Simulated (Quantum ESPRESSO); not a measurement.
**Projected density of states of magnetic BaMn2As2**

Where do the states of the two spins of BaMn2As2 lie?

Calculated with Quantum ESPRESSO 7.5; PBEsol; plane waves with GBRV 1.5 PBEsol potentials, no spin-orbit coupling.

## 1. Set-up

The structure is tetragonal, space group I4/mmm (No. 139). Conventional cell: a = 4.264 Å, b = 4.264 Å, c = 13.381 Å, α = 90.00°, β = 90.00°, γ = 90.00°. Nearest to Ba lie 8 As at 3.54 Å. Nearest to Mn lie 4 As at 2.61 Å. As has 4 Mn at 2.61 Å and 4 Ba at 3.54 Å nearest. Farther neighbours are not listed.

The cell comes from Materials Project 2023-11-01, a database of computed structures, and need not be the stable phase.

## 2. The magnetic state

This state came out lowest in a comparison of starts that is told elsewhere.

pw.in reads:

```
&CONTROL
  calculation = 'scf'
  prefix = 'pwscf'
  outdir = './tmp'
  pseudo_dir = './pseudo'
  disk_io = 'low'
/
&SYSTEM
  ibrav = 0
  celldm(1) = 8
  nat = 5
  ntyp = 4
  ecutwfc = 40
  ecutrho = 280
  nbnd = 38
  occupations = 'smearing'
  smearing = 'fd'
  degauss = 0.00999582
  nspin = 2
  starting_magnetization(1) = 0
  starting_magnetization(2) = 0.2333
  starting_magnetization(3) = -0.2333
  starting_magnetization(4) = 0
/
&ELECTRONS
  conv_thr = 1d-08
  electron_maxstep = 150
  mixing_beta = 0.3
/
ATOMIC_SPECIES
Ba    137.3270 ba_pbesol_v1.uspp.F.UPF
Mn1    54.9380 mn_pbesol_v1.5.uspp.F.UPF
Mn2    54.9380 mn_pbesol_v1.5.uspp.F.UPF
As     74.9216 as_pbesol_v1.uspp.F.UPF
CELL_PARAMETERS alat
  -0.5035741596993    0.5035741596993    1.5803981602362
   0.5035741596993   -0.5035741596993    1.5803981602362
   0.5035741596993    0.5035741596993   -1.5803981602362
ATOMIC_POSITIONS crystal
Ba      0.0000000000    0.0000000000    0.0000000000
Mn1     0.7500000000    0.2500000000    0.5000000000
Mn2     0.2500000000    0.7500000000    0.5000000000
As      0.6380767200    0.6380767200    0.0000000000
As      0.3619232800    0.3619232800    0.0000000000
K_POINTS automatic
10 10 10 0 0 0
```

Started as:

```console
$ OMP_NUM_THREADS=1 mpirun -n 4 pw.x -nk 4 -in pw.in > pw.out
```

Log:

```text
Program PWSCF v.7.5 starts

     Message from routine setup:
     using ibrav=0 with symmetry is DISCOURAGED, use correct ibrav instead

     K-points division:     npool     =       4
     Subspace diagonalization in iterative solution of the eigenvalue problem:

     bravais-lattice index     =            0
     lattice parameter (alat)  =       8.0000  a.u.
     unit-cell volume          =     820.7735 (a.u.)^3
     number of atoms/cell      =            5
     number of atomic types    =            4
     number of electrons       =        50.00
     number of Kohn-Sham states=           38
     kinetic-energy cutoff     =      40.0000  Ry
     charge density cutoff     =     280.0000  Ry
     scf convergence threshold =      1.0E-08
     mixing beta               =       0.3000
     number of iterations used =            8  plain     mixing
     Exchange-correlation= SLA  PW   PSX  PSC
                           (   1   4  10   8   0   0   0)

     celldm(1)=   8.000000  celldm(2)=   0.000000  celldm(3)=   0.000000
     celldm(4)=   0.000000  celldm(5)=   0.000000  celldm(6)=   0.000000

     crystal axes: (cart. coord. in units of alat)
               a(1) = (  -0.503574   0.503574   1.580398 )
               a(2) = (   0.503574  -0.503574   1.580398 )
               a(3) = (   0.503574   0.503574  -1.580398 )

     reciprocal axes: (cart. coord. in units 2 pi/alat)
               b(1) = ( -0.000000  0.992902  0.316376 )
               b(2) = (  0.992902 -0.000000  0.316376 )
               b(3) = (  0.992902  0.992902  0.000000 )

     PseudoPot. # 1 for Ba read from file:
     ba_pbesol_v1.uspp.F.UPF
     Pseudo is Ultrasoft + core correction, Zval = 10.0

     PseudoPot. # 2 for Mn read from file:
     mn_pbesol_v1.5.uspp.F.UPF
     Pseudo is Ultrasoft + core correction, Zval = 15.0

     PseudoPot. # 3 for Mn read from file:
     mn_pbesol_v1.5.uspp.F.UPF
     Pseudo is Ultrasoft + core correction, Zval = 15.0

     PseudoPot. # 4 for As read from file:
     as_pbesol_v1.uspp.F.UPF
     Pseudo is Ultrasoft + core correction, Zval =  5.0

     atomic species   valence    mass     pseudopotential
     Ba               10.00   137.32700     Ba( 1.00)
     Mn1              15.00    54.93800     Mn( 1.00)
     Mn2              15.00    54.93800     Mn( 1.00)
     As                5.00    74.92160     As( 1.00)

     Starting magnetic structure
     atomic species   magnetization
     Ba              0.000
     Mn1             0.233
     Mn2            -0.233
     As              0.000

      8 Sym. Ops. (no inversion) found

   Cartesian axes

     site n.     atom                  positions (alat units)
         1        Ba     tau(   1) = (   0.0000000   0.0000000   0.0000000  )
         2        Mn1    tau(   2) = (   0.0000000   0.5035742   0.7901991  )
         3        Mn2    tau(   3) = (   0.5035742   0.0000000   0.7901991  )
         4        As     tau(   4) = (   0.0000000   0.0000000   2.0168305  )
         5        As     tau(   5) = (  -0.0000000  -0.0000000   1.1439658  )

     number of k points=   102  Fermi-Dirac smearing, width (Ry)=  0.0100

     Number of k-points >= 100: set verbosity='high' to print them.

     Dense  grid:    64911 G-vectors     FFT dimensions: (  75,  75,  75)

     Smooth grid:    28015 G-vectors     FFT dimensions: (  60,  60,  60)

     Check: negative core charge=   -0.000019
     Generating pointlists ...
     new r_m :   0.3445 (alat units)  2.7563 (a.u.) for type    1
     new r_m :   0.2539 (alat units)  2.0309 (a.u.) for type    2
     new r_m :   0.2539 (alat units)  2.0309 (a.u.) for type    3
     new r_m :   0.2539 (alat units)  2.0309 (a.u.) for type    4

     Initial potential from superposition of free atoms

     starting charge      48.9856, renormalised to      50.0000

     negative rho (up, down):  4.926E-02 4.926E-02
     Starting wfcs are   47 randomized atomic wfcs

     Self-consistent Calculation

     iteration #  1     ecut=    40.00 Ry     beta= 0.30
     Davidson diagonalization with overlap
     ethr =  1.00E-02,  avg # of iterations =  2.8

     negative rho (up, down):  4.751E-02 4.751E-02

     total energy              =    -572.11133998 Ry
     estimated scf accuracy    <       1.41248837 Ry

     total magnetization       =     0.00 Bohr mag/cell
     absolute magnetization    =     7.33 Bohr mag/cell

     iteration #  2     ecut=    40.00 Ry     beta= 0.30
     Davidson diagonalization with overlap
     ethr =  2.82E-03,  avg # of iterations =  2.0

     negative rho (up, down):  4.712E-02 4.712E-02

     total energy              =    -572.16445999 Ry
     estimated scf accuracy    <       2.42476610 Ry

     total magnetization       =    -0.00 Bohr mag/cell
     absolute magnetization    =     6.08 Bohr mag/cell

     [... further iterations left out ...]

     iteration # 13     ecut=    40.00 Ry     beta= 0.30
     Davidson diagonalization with overlap
     ethr =  1.09E-10,  avg # of iterations =  3.7

     negative rho (up, down):  4.445E-02 4.445E-02

     total energy              =    -572.49629192 Ry
     estimated scf accuracy    <       0.00000002 Ry

     total magnetization       =     0.00 Bohr mag/cell
     absolute magnetization    =     8.23 Bohr mag/cell

     iteration # 14     ecut=    40.00 Ry     beta= 0.30
     Davidson diagonalization with overlap
     ethr =  3.59E-11,  avg # of iterations =  2.7

     negative rho (up, down):  4.445E-02 4.445E-02

     Magnetic moment per site  (integrated on atomic sphere of radius R)
     atom   1 (R=0.345)  charge=  8.0017  magn= -0.0000
     atom   2 (R=0.254)  charge= 13.2958  magn=  3.6814
     atom   3 (R=0.254)  charge= 13.2959  magn= -3.6814
     atom   4 (R=0.254)  charge=  3.0719  magn=  0.0000
     atom   5 (R=0.254)  charge=  3.0719  magn=  0.0000

     End of self-consistent calculation

     Number of k-points >= 100: set verbosity='high' to print the bands.

     the Fermi energy is     9.0862 ev

!    total energy              =    -572.49629193 Ry
     estimated scf accuracy    <          3.5E-09 Ry
     smearing contrib. (-TS)   =      -0.00445325 Ry
     internal energy E=F+TS    =    -572.49183868 Ry

     The total energy is F=E-TS. E is the sum of the following terms:
     one-electron contribution =    -374.16155867 Ry
     hartree contribution      =     203.42338638 Ry
     xc contribution           =    -142.87818216 Ry
     ewald contribution        =    -258.87548423 Ry

     total magnetization       =     0.00 Bohr mag/cell
     absolute magnetization    =     8.22 Bohr mag/cell

     convergence has been achieved in  14 iterations

=------------------------------------------------------------------------------=
   JOB DONE.
=------------------------------------------------------------------------------=
```

Wall time 5.9 min (4 MPI ranks of Intel Xeon Platinum 8259CL at 2.50GHz (Skylake/Cascade Lake), shared host); peak memory 1.3 GiB; 24 min of CPU time.

Spin moment in the atom's sphere by atom:

```
atom  spin moment in the atom's sphere (μB)
 Ba1                                   0.00
 Mn2                                   3.68
 Mn3                                  -3.68
 As4                                   0.00
 As5                                   0.00
```

This step gave:

```yaml
smearing_term_ts: 0.06059 eV
magnetization: 0 μB
absolute_magnetization: 8.225 μB
final_state: antiferromagnetic
```

## 3. Post-processing

projwfc.in reads:

```
&PROJWFC
  prefix = 'pwscf'
  outdir = './tmp'
  filpdos = 'pdos'
  ngauss = 0
  degauss = 0.01
  DeltaE = 0.05
  Emin = 0.09
  Emax = 14.09
/
```

Started as:

```console
$ OMP_NUM_THREADS=1 mpirun -n 4 projwfc.x -nk 4 -in projwfc.in > projwfc.out
```

Log:

```text
[banner, memory and clock lines left out]
Program PROJWFC v.7.5 starts

     [... lines left out ...]
     IMPORTANT: XC functional enforced from input :
     Exchange-correlation= PBESOL
                           (   1   4  10   8   0   0   0)
     Any further DFT definition will be discarded
     Please, verify this is what you really want

     G-vector sticks info

     Check: negative core charge=   -0.000019

     negative rho (up, down):  4.445E-02 4.445E-02

     Gaussian broadening (read from input): ngauss,degauss=   0    0.010000

     Calling projwave ....

  Problem Sizes
  natomwfc =           47
  nbnd     =           38
  nkstot   =          204
  npwx     =         3548
  nkb      =           97

     Atomic states used for projection
     (read from pseudopotential files):

     state #   1: atom   1 (Ba ), wfc  1 (l=0 m= 1)
     state #   2: atom   1 (Ba ), wfc  2 (l=1 m= 1)
     state #   3: atom   1 (Ba ), wfc  2 (l=1 m= 2)
     state #   4: atom   1 (Ba ), wfc  2 (l=1 m= 3)
     state #   5: atom   1 (Ba ), wfc  3 (l=2 m= 1)
     state #   6: atom   1 (Ba ), wfc  3 (l=2 m= 2)
     state #   7: atom   1 (Ba ), wfc  3 (l=2 m= 3)
     state #   8: atom   1 (Ba ), wfc  3 (l=2 m= 4)
     state #   9: atom   1 (Ba ), wfc  3 (l=2 m= 5)
     state #  10: atom   1 (Ba ), wfc  4 (l=0 m= 1)
     state #  11: atom   1 (Ba ), wfc  5 (l=1 m= 1)
     state #  12: atom   1 (Ba ), wfc  5 (l=1 m= 2)
     state #  13: atom   1 (Ba ), wfc  5 (l=1 m= 3)
     state #  14: atom   2 (Mn1), wfc  1 (l=0 m= 1)
     state #  15: atom   2 (Mn1), wfc  2 (l=1 m= 1)
     state #  16: atom   2 (Mn1), wfc  2 (l=1 m= 2)
     state #  17: atom   2 (Mn1), wfc  2 (l=1 m= 3)
     state #  18: atom   2 (Mn1), wfc  3 (l=0 m= 1)
     state #  19: atom   2 (Mn1), wfc  4 (l=2 m= 1)
     state #  20: atom   2 (Mn1), wfc  4 (l=2 m= 2)
     state #  21: atom   2 (Mn1), wfc  4 (l=2 m= 3)
     state #  22: atom   2 (Mn1), wfc  4 (l=2 m= 4)
     state #  23: atom   2 (Mn1), wfc  4 (l=2 m= 5)
     state #  24: atom   2 (Mn1), wfc  5 (l=1 m= 1)
     state #  25: atom   2 (Mn1), wfc  5 (l=1 m= 2)
     state #  26: atom   2 (Mn1), wfc  5 (l=1 m= 3)
     state #  27: atom   3 (Mn2), wfc  1 (l=0 m= 1)
     state #  28: atom   3 (Mn2), wfc  2 (l=1 m= 1)
     state #  29: atom   3 (Mn2), wfc  2 (l=1 m= 2)
     state #  30: atom   3 (Mn2), wfc  2 (l=1 m= 3)
     state #  31: atom   3 (Mn2), wfc  3 (l=0 m= 1)
     state #  32: atom   3 (Mn2), wfc  4 (l=2 m= 1)
     state #  33: atom   3 (Mn2), wfc  4 (l=2 m= 2)
     state #  34: atom   3 (Mn2), wfc  4 (l=2 m= 3)
     state #  35: atom   3 (Mn2), wfc  4 (l=2 m= 4)
     state #  36: atom   3 (Mn2), wfc  4 (l=2 m= 5)
     state #  37: atom   3 (Mn2), wfc  5 (l=1 m= 1)
     state #  38: atom   3 (Mn2), wfc  5 (l=1 m= 2)
     state #  39: atom   3 (Mn2), wfc  5 (l=1 m= 3)
     state #  40: atom   4 (As ), wfc  1 (l=0 m= 1)
     state #  41: atom   4 (As ), wfc  2 (l=1 m= 1)
     state #  42: atom   4 (As ), wfc  2 (l=1 m= 2)
     state #  43: atom   4 (As ), wfc  2 (l=1 m= 3)
     state #  44: atom   5 (As ), wfc  1 (l=0 m= 1)
     state #  45: atom   5 (As ), wfc  2 (l=1 m= 1)
     state #  46: atom   5 (As ), wfc  2 (l=1 m= 2)
     state #  47: atom   5 (As ), wfc  2 (l=1 m= 3)

 [... projections of the bands left out ...]

Lowdin Charges:

     Atom #   1: total charge =  10.0562, s =  2.1514, p =  6.6574, d =  1.2474,
                 spin up      =   5.0281, s =  1.0757,
                 spin up      =   5.0281, p =  3.3287, pz=  1.1026, px=  1.1130, py=  1.1130,
                 spin up      =   5.0281, d =  0.6237, dz2=  0.0967, dxz=  0.1452, dyz=  0.1452, dx2-y2=  0.0834, dxy=  0.1532,
                 spin down    =   5.0281, s =  1.0757,
                 spin down    =   5.0281, p =  3.3287, pz=  1.1026, px=  1.1130, py=  1.1130,
                 spin down    =   5.0281, d =  0.6237, dz2=  0.0967, dxz=  0.1452, dyz=  0.1452, dx2-y2=  0.0834, dxy=  0.1532,
                 polarization =  -0.0000, s = -0.0000, p = -0.0000, d = -0.0000,
     Atom #   2: total charge =  15.1661, s =  2.4052, p =  7.2290, d =  5.5319,
                 spin up      =   9.6403, s =  1.2419,
                 spin up      =   9.6403, p =  3.6882, pz=  1.2237, px=  1.2322, py=  1.2322,
                 spin up      =   9.6403, d =  4.7102, dz2=  0.9561, dxz=  0.9396, dyz=  0.9396, dx2-y2=  0.9517, dxy=  0.9233,
                 spin down    =   5.5258, s =  1.1632,
                 spin down    =   5.5258, p =  3.5408, pz=  1.1748, px=  1.1830, py=  1.1830,
                 spin down    =   5.5258, d =  0.8217, dz2=  0.1205, dxz=  0.1758, dyz=  0.1758, dx2-y2=  0.1775, dxy=  0.1721,
                 polarization =   4.1145, s =  0.0787, p =  0.1474, d =  3.8885,
     Atom #   3: total charge =  15.1661, s =  2.4052, p =  7.2290, d =  5.5319,
                 spin up      =   5.5258, s =  1.1632,
                 spin up      =   5.5258, p =  3.5408, pz=  1.1748, px=  1.1830, py=  1.1830,
                 spin up      =   5.5258, d =  0.8217, dz2=  0.1205, dxz=  0.1758, dyz=  0.1758, dx2-y2=  0.1775, dxy=  0.1721,
                 spin down    =   9.6403, s =  1.2419,
                 spin down    =   9.6403, p =  3.6882, pz=  1.2237, px=  1.2322, py=  1.2322,
                 spin down    =   9.6403, d =  4.7102, dz2=  0.9561, dxz=  0.9396, dyz=  0.9396, dx2-y2=  0.9517, dxy=  0.9233,
                 polarization =  -4.1145, s = -0.0787, p = -0.1474, d = -3.8884,
     Atom #   4: total charge =   4.7662, s =  1.3546, p =  3.4117, d =  0.0000,
                 spin up      =   2.3831, s =  0.6773,
                 spin up      =   2.3831, p =  1.7058, pz=  0.5743, px=  0.5344, py=  0.5971,
                 spin up      =   2.3831, d =  0.0000, dz2=  0.0000, dxz=  0.0000, dyz=  0.0000, dx2-y2=  0.0000, dxy=  0.0000,
                 spin down    =   2.3831, s =  0.6773,
                 spin down    =   2.3831, p =  1.7058, pz=  0.5743, px=  0.5971, py=  0.5344,
                 spin down    =   2.3831, d =  0.0000, dz2=  0.0000, dxz=  0.0000, dyz=  0.0000, dx2-y2=  0.0000, dxy=  0.0000,
                 polarization =  -0.0000, s = -0.0000, p = -0.0000, d =  0.0000,
     Atom #   5: total charge =   4.7662, s =  1.3546, p =  3.4117, d =  0.0000,
                 spin up      =   2.3831, s =  0.6773,
                 spin up      =   2.3831, p =  1.7058, pz=  0.5743, px=  0.5971, py=  0.5344,
                 spin up      =   2.3831, d =  0.0000, dz2=  0.0000, dxz=  0.0000, dyz=  0.0000, dx2-y2=  0.0000, dxy=  0.0000,
                 spin down    =   2.3831, s =  0.6773,
                 spin down    =   2.3831, p =  1.7058, pz=  0.5743, px=  0.5344, py=  0.5971,
                 spin down    =   2.3831, d =  0.0000, dz2=  0.0000, dxz=  0.0000, dyz=  0.0000, dx2-y2=  0.0000, dxy=  0.0000,
                 polarization =  -0.0000, s = -0.0000, p = -0.0000, d =  0.0000,
     Spilling Parameter:   0.0016
```

Elapsed: 5.6 s, on 4 MPI ranks; peak memory 0.42 GiB.

The density of states has structure finer than the step of the table below, so its rows give means over 0.5 eV, whole bins alone (the curve runs from -9.00 to 5.05 eV). Peaks (eV: height): up = down -3.40: 5.97, -2.40: 3.39, 0.70: 4.07, 1.35: 4.09; Ba1 p up = Ba1 p down -4.10: 0.0701, -3.40: 0.0889, 1.40: 0.0519, 3.50: 0.0941; Mn2 d up -3.40: 3.38, -2.45: 2.4; Mn2 d down -0.75: 0.45, 0.70: 2.63, 1.35: 2.81; Mn3 d up -0.75: 0.45, 0.70: 2.63, 1.35: 2.81.

Gaussian broadening of 0.136 eV on the SCF mesh. The density of states by energy, zero at the Fermi level; means over each step; values in states/eV/cell:

```
energy (eV)  up = down  Ba1 p up = Ba1 p down  Mn2 d up  Mn2 d down  Mn3 d up  Mn3 d down  As4 p up = As4 p down
       -5.5          0                      0         0           0         0           0                      0
       -5.0     0.0445                 6.0e-4   0.00525     0.00166   0.00166     0.00525                0.00999
       -4.5       1.94                 0.0445     0.265      0.0571    0.0571       0.265                  0.416
       -4.0       1.75                 0.0538     0.405      0.0466    0.0466       0.405                  0.347
       -3.5       3.62                 0.0577      1.97      0.0734    0.0734        1.97                  0.555
       -3.0       3.49                 0.0419      1.92      0.0959    0.0959        1.92                  0.454
       -2.5       2.95                 0.0237      1.94      0.0954    0.0954        1.94                  0.263
       -2.0       2.76                 0.0302      1.16       0.259     0.259        1.16                  0.397
       -1.5       2.06                 0.0285     0.762       0.288     0.288       0.762                  0.313
       -1.0       1.95                 0.0204     0.558       0.325     0.325       0.558                  0.332
       -0.5       1.32                0.00864     0.343       0.304     0.304       0.343                  0.238
        0.0      0.182                 7.9e-4    0.0334      0.0699    0.0699      0.0334                 0.0202
        0.5       2.26                 0.0228    0.0765        1.44      1.44      0.0765                 0.0541
        1.0       3.19                 0.0334     0.100        2.11      2.11       0.100                 0.0859
        1.5       3.35                 0.0359     0.116        2.18      2.18       0.116                  0.138
        2.0       1.62                 0.0102    0.0324       0.791     0.791      0.0324                  0.129
        2.5       1.60                 0.0280    0.0340       0.462     0.462      0.0340                  0.105
        3.0       1.80                 0.0368    0.0254       0.239     0.239      0.0254                 0.0731
        3.5       2.50                 0.0775    0.0282       0.276     0.276      0.0282                 0.0939
        4.0       2.21                 0.0710    0.0213       0.172     0.172      0.0213                  0.108
        4.5       2.42                 0.0619    0.0212       0.125     0.125      0.0212                  0.149
```

## 4. What came out

```
state                      : antiferromagnetic
largest moment in a sphere : 3.68 μB
```

**Reading.** The most distinct maxima of the density of states (up = down) lie at -3.40, -2.40, 0.70, 1.35 and 3.45 eV, the highest at -3.40 eV. These are Kohn–Sham states without spin–orbit coupling, on the mesh of the self-consistent run. The moments are opposed on like sites, so the totals of the two spins are equal and the projections on single atoms show the splitting. Energies are free energies at an electronic temperature of 1580 K, which lowers moments and differences where the moments are itinerant.

[Logs and program files are shortened in this print: banners, set-up blocks, solver, clock and traceback lines can be left out without a mark of their own.]

[Logs are printed without paths, hosts, clocks, repeated set-up lines and the standing remarks that a program may print on its own settings, such as how far it seeks lower states.]

[Hosts, paths, dates, database ids (printed as entryN), source tags and the programs' standing remarks are cut or masked in the printed files.]

[Where a cell is said to come from a database of computed structures, the database is the Materials Project.]
